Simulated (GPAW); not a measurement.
# Energy-loss spectra of KF (Carobbiite) at finite momentum

Wanted: the plasmon energy of KF (Carobbiite) and how it moves with q.

Calculated with GPAW 26.7.0; DFT, PBE, plane-wave PAW (GPAW data sets), scalar-relativistic, RPA, finite momentum transfer.

## 1. The starting structure

It takes space group Fm-3m (No. 225, cubic). The conventional cell has a = 5.344 Å, b = 5.344 Å, c = 5.344 Å, α = 90.00°, β = 90.00°, γ = 90.00°. Nearest to K lie 6 F at 2.67 Å. Nearest to F lie 6 K at 2.67 Å. Farther neighbours and most contacts between anions are not listed.

Structure file:

```
K F
1.0
     0.00000    2.67185    2.67185
     2.67185    0.00000    2.67185
     2.67185    2.67185    0.00000
K F
1 1
Direct
  0.00000 0.00000 0.00000
  0.50000 0.50000 0.50000
```

## 2. Ground state

First the ground state: is it a metal or has it a gap?

This step: DFT, PBE, plane-wave PAW (GPAW data sets), scalar-relativistic, ground state (GPAW 26.7.0).

gs.py reads:

```python
from ase import Atoms
from ase.dft.bandgap import bandgap
from gpaw import GPAW, PW, FermiDirac

atoms = Atoms(['K', 'F'],
              cell=[[0.000000000000, 2.671850000000, 2.671850000000],
                    [2.671850000000, 0.000000000000, 2.671850000000],
                    [2.671850000000, 2.671850000000, 0.000000000000]],
              scaled_positions=[[0.000000000000, 0.000000000000, 0.000000000000],
                                [0.500000000000, 0.500000000000, 0.500000000000]],
              pbc=[True, True, True])
atoms.calc = GPAW(mode=PW(500), xc='PBE', kpts={'size': (7, 7, 7), 'gamma': True},
                  occupations=FermiDirac(0.05), maxiter=150, txt='gs.txt')
print('energy (eV)', atoms.get_potential_energy())
print('Fermi level (eV)', atoms.calc.get_fermi_level())
print('valence electrons', atoms.calc.get_number_of_electrons())
print('gap (eV)', bandgap(atoms.calc, output=None)[0])
print('direct gap (eV)', bandgap(atoms.calc, direct=True, output=None)[0])
atoms.calc.write('gs.gpw')
```

Started as:

```bash
> OMP_NUM_THREADS=1 python gs.py
```

Numbers of over 12 decimals in the logs are rounded to 6 here.

What it wrote:

```text
__  _  _
 | _ |_)|_||  |
 |__||  | ||/\| - 26.7.0

Versions:
  Python: 3.12.14
  ASE:    3.29.0
  Numpy:  2.5.5
  Scipy:  1.18.1
  Libxc:  7.0.0

Input parameters:
  mode=PW(ecut=500.0),
  kpts=MonkhorstPack(size=(7, 7, 7), gamma=True),
  maxiter=150,
  occupations=Occupations(name='fermi-dirac', width=0.05, fixmagmom=False),
  xc=XC(name='PBE')

Diagonalizing LCAO Hamiltonian
Converting LCAO to pw mode

[...]
|          1 |       -19.028 |     2.000 |
|          2 |        -9.732 |     2.000 |
[...]
|          7 |        -0.349 |     2.000 |
|          8 |         5.827 |     0.000 |

Gap: 6.176 eV
Transition (v -> c):
  (s=0, k=0, n=7, [0.00, 0.00, 0.00]) -> (s=0, k=0, n=8, [0.00, 0.00, 0.00])
No difference between direct/indirect transitions

--- standard output ---
energy (eV) -8.312970
Fermi level (eV) 1.445678
valence electrons 16.0
gap (eV) 6.175882
direct gap (eV) 6.175882
[key lines of the parts left out:]
Converged in 9 steps
Free energy:      -8.312970
dipole moment: (-19.464369, -19.464369, -19.464369)  # |e|*Ang
```

Wall time 3.5 s (1 thread of Arm Neoverse V2, shared host); peak memory 0.13 GiB.

Read-outs, printed or worked out from the files:

* energy: -8.313 eV
* Fermi energy: 1.446 eV
* gap on the k-mesh: 6.176 eV
* direct gap on the mesh: 6.176 eV
* electrons: 16

There is a gap, 6.18 eV on this mesh (points off the mesh can give less).

## 3. Bands for the response

At the fixed density, many empty bands are solved on the mesh of the response, since the spectrum sums over them.

This step: DFT, PBE, plane-wave PAW (GPAW data sets), scalar-relativistic, bands at fixed density (GPAW 26.7.0).

nscf.py reads:

```python
from ase.dft.bandgap import bandgap
from gpaw import GPAW, FermiDirac

calc = GPAW('gs.gpw').fixed_density(kpts={'size': (11, 11, 11), 'gamma': True}, nbands=44, convergence={'bands': 38},
                                    occupations=FermiDirac(0.001), txt='nscf.txt')
print('gap (eV)', bandgap(calc, output=None)[0])
print('direct gap (eV)', bandgap(calc, direct=True, output=None)[0])
print('top band over the Fermi level (eV)', min(calc.get_eigenvalues(kpt=k)[37] for k in range(len(calc.get_ibz_k_points()))) - calc.get_fermi_level())
calc.write('full.gpw', mode='all')
```

Started as:

```bash
> OMP_NUM_THREADS=1 python nscf.py
```

What it wrote:

```text
Diagonalizing LCAO Hamiltonian
Converting LCAO to pw mode
convergence criteria:
- Maximum integral of absolute [eigenst]ate change: 4e-08 eV^2 / valence electron
maximum number of iterations: 150

SCF iterations
|iter     |      energy | eigst |  dens |
|iter:   1||             | +3.77 |       |
|iter:   2||             | +2.41 |       |
|iter:   3||             | +1.32 |       |
[...]
|iter:  14||             | -6.39 |       |
|iter:  15||             | -7.13 |       |
|iter:  16||             | -7.76c|       |
SCF steps: 16
  __  _  _
 | _ |_)|_||  |
 |__||  | ||/\| - 26.7.0

Versions:
  Python: 3.12.14
  ASE:    3.29.0
  Numpy:  2.5.5
  Scipy:  1.18.1
  Libxc:  7.0.0

Input parameters:
  mode=PW(ecut=500.0),
  convergence={'bands': 38},
  gpts=array([20, 20, 20]),
  kpts=MonkhorstPack(size=(11, 11, 11), gamma=True),
  maxiter=150,
  nbands=44,
  occupations=Occupations(name='fermi-dirac', width=0.001, fixmagmom=False),
  parallel={},
  xc=XC(name='PBE')

--- standard output ---
gap (eV) 6.175882
direct gap (eV) 6.175882
top band over the Fermi level (eV) 43.735208
```

Elapsed: 43 s, on 1 thread; peak memory 0.18 GiB.

## 4. Loss at finite momentum

The inverse dielectric function at finite momentum is what electrons and inelastic X-rays measure.

This step: DFT, PBE, plane-wave PAW (GPAW data sets), scalar-relativistic, RPA, finite momentum transfer (GPAW 26.7.0).

eels.py reads:

```python
import numpy as np
from gpaw.response.df import DielectricFunction

df = DielectricFunction('full.gpw', frequencies={'type': 'nonlinear', 'domega0': 0.03, 'omega2': 8},
                        ecut=50,
                        eta=0.15,
                        nbands=38,
                        txt='df.txt')
for i, q_c in enumerate([[0.0909090909, 0.0000000000, 0.0000000000], [0.1818181818, 0.0000000000, 0.0000000000], [0.2727272727, 0.0000000000, 0.0000000000], [0.3636363636, 0.0000000000, 0.0000000000], [0.4545454545, 0.0000000000, 0.0000000000]]):
    df.get_eels_spectrum(xc='RPA', q_c=np.array(q_c), filename=f'eels_{i}.csv')
```

Started as:

```bash
> OMP_NUM_THREADS=1 python eels.py
```

What it wrote:

```text
Using integrator: PointIntegrator
NonLinearFrequencyDescriptor(from 0.000 to 78.754 eV, 518 points)
Nonperiodic BCs:  [False False False]
Using integrator: PointIntegrator
NonLinearFrequencyDescriptor(from 0.000 to 78.754 eV, 518 points)
Nonperiodic BCs:  [False False False]

Calculating chi0 body with:
    Ground state adapter containing:
    Number of spins: 1
    Number of kpoints: 1331
    Number of irreducible kpoints: 56
    Number of completely occupied states: 8
    Number of partially occupied states: 8

    Linear response parametrization:
    q_c: [0.0909090909, 0.0, 0.0]
    Number of frequency points: 518
    Planewave cutoff: 50.0
    Number of bands: 38
    Number of planewaves: 27
    Broadening (eta): 0.15

Integrating chi0 body.

Symmetries of q_c:
    Direct symmetries (Uq -> q): 6
    Indirect symmetries (TUq -> q): 0
In total 6 allowed symmetries.

286 groups of equivalent kpoints. 78.512397% reduction.

Integral kind: spectral function
```

Wall time 39 s (1 thread); peak memory 0.22 GiB.

Numbers from this step:

* centre of weight of the strongest loss peak in the window: 30.18 eV

The loss function −Im 1/ε(q,E) has structure finer than the step of the table below, so its rows give means over 1 eV, whole bins alone (the curve runs from 0 to 36 eV). Peaks (eV: height): q = 0.19 Å⁻¹ 13.7: 0.488, 19.9: 0.521, 30.1: 2.04, 32.3: 1.28; q = 0.37 Å⁻¹ 13.7: 0.468, 19.9: 0.514, 30.1: 1.99, 32.3: 1.28; q = 0.56 Å⁻¹ 13.7: 0.433, 19.9: 0.502, 30.1: 1.82, 32.3: 1.15; q = 0.74 Å⁻¹ 19.9: 0.476, 30.1: 1.62, 32.3: 1.01, 35.0: 0.866; q = 0.93 Å⁻¹ 19.9: 0.437, 30.1: 1.42, 32.3: 0.909, 35.0: 0.822.

The momentum lies along (-0.58, 0.58, 0.58). The loss function −Im 1/ε(q,E) by energy loss; means over each step:

```csv
energy loss (eV),q = 0.19 Å⁻¹,q = 0.37 Å⁻¹,q = 0.56 Å⁻¹,q = 0.74 Å⁻¹,q = 0.93 Å⁻¹
1,4.6e-4,4.4e-4,4.1e-4,3.8e-4,3.4e-4
2,9.8e-4,9.2e-4,8.7e-4,7.9e-4,7.1e-4
3,0.00161,0.00151,0.00141,0.00128,0.00115
4,0.00251,0.00234,0.00216,0.00194,0.00172
5,0.00422,0.00381,0.00341,0.00299,0.00260
6,0.0161,0.0114,0.00765,0.00563,0.00447
7,0.0631,0.0550,0.0443,0.0314,0.0207
8,0.0939,0.0866,0.0795,0.0685,0.0557
9,0.149,0.140,0.132,0.120,0.104
10,0.244,0.235,0.229,0.220,0.207
11,0.301,0.277,0.262,0.238,0.211
12,0.339,0.311,0.307,0.292,0.272
13,0.324,0.307,0.288,0.256,0.225
14,0.395,0.387,0.369,0.340,0.307
15,0.221,0.220,0.213,0.200,0.188
16,0.302,0.301,0.293,0.276,0.252
17,0.205,0.203,0.203,0.198,0.186
18,0.184,0.181,0.179,0.174,0.168
19,0.371,0.364,0.360,0.350,0.338
20,0.429,0.420,0.410,0.389,0.360
21,0.205,0.212,0.219,0.222,0.220
22,0.272,0.263,0.257,0.246,0.236
23,0.225,0.220,0.210,0.201,0.191
24,0.211,0.215,0.218,0.225,0.230
25,0.279,0.283,0.289,0.302,0.313
26,0.408,0.427,0.441,0.457,0.462
27,0.677,0.685,0.671,0.648,0.611
28,0.720,0.730,0.711,0.686,0.653
29,0.781,0.827,0.806,0.784,0.757
30,1.57,1.56,1.44,1.31,1.18
31,0.980,0.971,0.892,0.797,0.713
32,1.06,1.06,0.953,0.839,0.759
33,0.898,0.931,0.893,0.840,0.777
34,0.691,0.728,0.700,0.664,0.627
35,0.770,0.816,0.804,0.784,0.749
```

## 5. What came out

```
centre of weight of the strongest loss peak in the window (loss at finite momentum, q = 0.18 per Å) : 30.2 eV
```

At q = 0.19 Å⁻¹ the loss function has distinct maxima near 19.9 eV, 30.1 eV, 32.2 eV and 34.8 eV. Loss at finite momentum: the centre of weight of the main loss peak, taken over the points above half height, moves from 30.2 eV at q = 0.19 Å⁻¹ to 30.1 eV at 0.74 Å⁻¹. Heights and fine structure depend on the k-mesh and the broadening typed. The window ends at 36 eV, and stronger loss can lie above it. Excitons are missing, and the PBE gap sets the onset of loss too low as a rule.

[Machine, clock and banner lines and Python warnings are left out of the logs.]

[Logs are printed without paths, hosts, clocks, repeated set-up lines and the standing remarks that a program may print on its own settings, such as how far it seeks lower states.]

[Hosts, paths, dates, database ids (printed as entryN), source tags and the programs' standing remarks are cut or masked in the printed files.]
